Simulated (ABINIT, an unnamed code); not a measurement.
Two runs on AlOCl (Pmmn).

```cif
data_structure
_symmetry_space_group_name_H-M 'P 1'
_symmetry_Int_Tables_number 1
_cell_length_a 3.1414
_cell_length_b 3.6190
_cell_length_c 7.9260
_cell_angle_alpha 90.000
_cell_angle_beta 90.000
_cell_angle_gamma 90.000
_cell_volume 90.11
loop_
_atom_site_label
_atom_site_type_symbol
_atom_site_fract_x
_atom_site_fract_y
_atom_site_fract_z
_atom_site_occupancy
Al1 Al 0.50000 0.00000 0.89637 1
Al2 Al 0.00000 0.50000 0.10363 1
Cl3 Cl 0.00000 0.00000 0.68555 1
Cl4 Cl 0.50000 0.50000 0.31445 1
O5 O 0.50000 0.50000 0.95139 1
O6 O 0.00000 0.00000 0.04861 1
```

The cell and positions are those that the Materials Project relaxed with its own functionals (PBE, PBE+U or r2SCAN), kept fixed.

The first (ABINIT, G0W0 on PBEsol, norm-conserving files, 4×4×2 mesh, 125 bands, screening to 141.5 eV, Godby-Needs plasmon pole) moved the gap on the mesh from 5.75 eV to 8.65 eV.

Q: What gap does the second give (ABINIT, G0W0 on PBEsol, norm-conserving files, 4×4×2 mesh, 125 bands, screening to 141.5 eV, Hybertsen-Louie plasmon pole)?

8.71 eV, that is +0.06 eV from the first. These two treatments agree here; that need not hold for other pole counts or grids.

In the G0W0 run levels were corrected at 2 k points alone, so a gap called «on the mesh» is the least over those, and an edge elsewhere would be missed.

The 4×4×2 mesh is coarse for this cell, which bears on the long-range parts of exchange and screening.

Measured cost of this study's runs, whether or not they are used above (ABINIT, PBEsol, AlClO, 6 atoms, cutoff 36 Ha), all on 4 MPI ranks of Arm Neoverse V1, shared host:

| run | k-mesh | bands | screening cutoff | frequencies | runs | wall time |
| --- | --- | --- | --- | --- | --- | --- |
| SCF | 6×6×4 | – | – | – | 1 | 92 s |
| states at fixed density | 4×4×2 | 312 | – | – | 1 | 10 min |
| screening | 4×4×2 | 125 | 5.2 Ha | plasmon pole | 1 | 4.1 min |
| G0W0 self-energy | 4×4×2 | 125 | 5.2 Ha | plasmon pole | 2 | 32 s each |

Each time is that of one step. Some steps read the files of earlier runs, which need not all be listed here.

[Paths, hosts, dates, memory and timing lines, banners, echoed tables and standing remarks are left out of the program output.]

[Logs are printed without paths, hosts, clocks, repeated set-up lines and the standing remarks that a program may print on its own settings, such as how far it seeks lower states.]

[Runs of the session that timed out or met a known fault of the program may be left out.]

[Hosts, paths, dates, database ids (printed as entryN), source tags and the programs' standing remarks are cut or masked in the printed files.]

[G0W0 gaps are taken among the corrected bands and points alone; a level outside them can change the order at an edge.]

[Where the unnamed code stands beside ABINIT at settings called matched, ABINIT's density can come from a denser mesh and the files from another edition; pairs whose starting gaps differed by over 0.03 eV were left out, so agreement reads better than it is.]
